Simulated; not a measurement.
Records of electronic-structure calculations.

Polarisability and absorbance of two-dimensional Ba2CaP2 (model structure). The cell holds 5 atoms: 2 Ba, 1 Ca and 2 P. Cell: a = 4.626 Å, b = 4.626 Å, c = 21.110 Å, α = 90.0°, β = 90.0°, γ = 120.0°. All N replaced by P in a single layer of Ba2CaN2. Vacuum lies along c. The calculation used DFT, PBE, plane-wave PAW, default files, scalar-relativistic, independent-particle optical response without local fields (and 2 further levels or steps), with response mesh 12×12×1, line width 0.15 eV, cutoff 420 eV, Fermi-Dirac occupations, smearing width 0.1 eV, geometry relaxed in one of its runs. The gap on the path is 0.109 eV, the least direct gap on the path is 0.453 eV and the static polarisability along x is 9.01 Å. The onset (0.5 % absorbance, or the direct gap if higher) is 0.513 eV, the strongest absorbance peak is 5.28 eV and the peak absorbance is 17.3 %. It took 3 runs, 1.7 min in all on 4 threads of Intel Xeon 6975P-C (Granite Rapids), shared host (the runs of this entry). At this level (PBE, independent particles) the Ba2CaP2 sheet has a static in-plane polarisability of 9.01 Å and absorbs 7.9 % of green light at normal incidence. The gap is indirect (0.11 eV), so absorption without phonons can begin only at the direct gap of 0.45 eV. Values taken over the cell's volume include its vacuum. Excitons and phonon-assisted transitions are missing, and so are local fields; PBE gaps are as a rule too small, which pulls the onset down and the polarisability up. Spin-orbit coupling is left out although heavy atoms are present.

```xyz
5
Lattice="4.6263 0.0000 0.0000 -2.3131 4.0065 0.0000 0.0000 0.0000 21.1100" Properties=species:S:1:pos:R:3
Ba    0.0000    0.0000    7.4982
Ba    0.0000    2.6710   13.6118
Ca    2.3131    1.3355   10.5550
P     0.0000    0.0000   12.2132
P     0.0000    2.6710    8.8968
```

[Logs are printed without paths, hosts, clocks, repeated set-up lines and the standing remarks that a program may print on its own settings, such as how far it seeks lower states.]

[Hosts, paths, dates, database ids (printed as entryN), source tags and the programs' standing remarks are cut or masked in the printed files.]
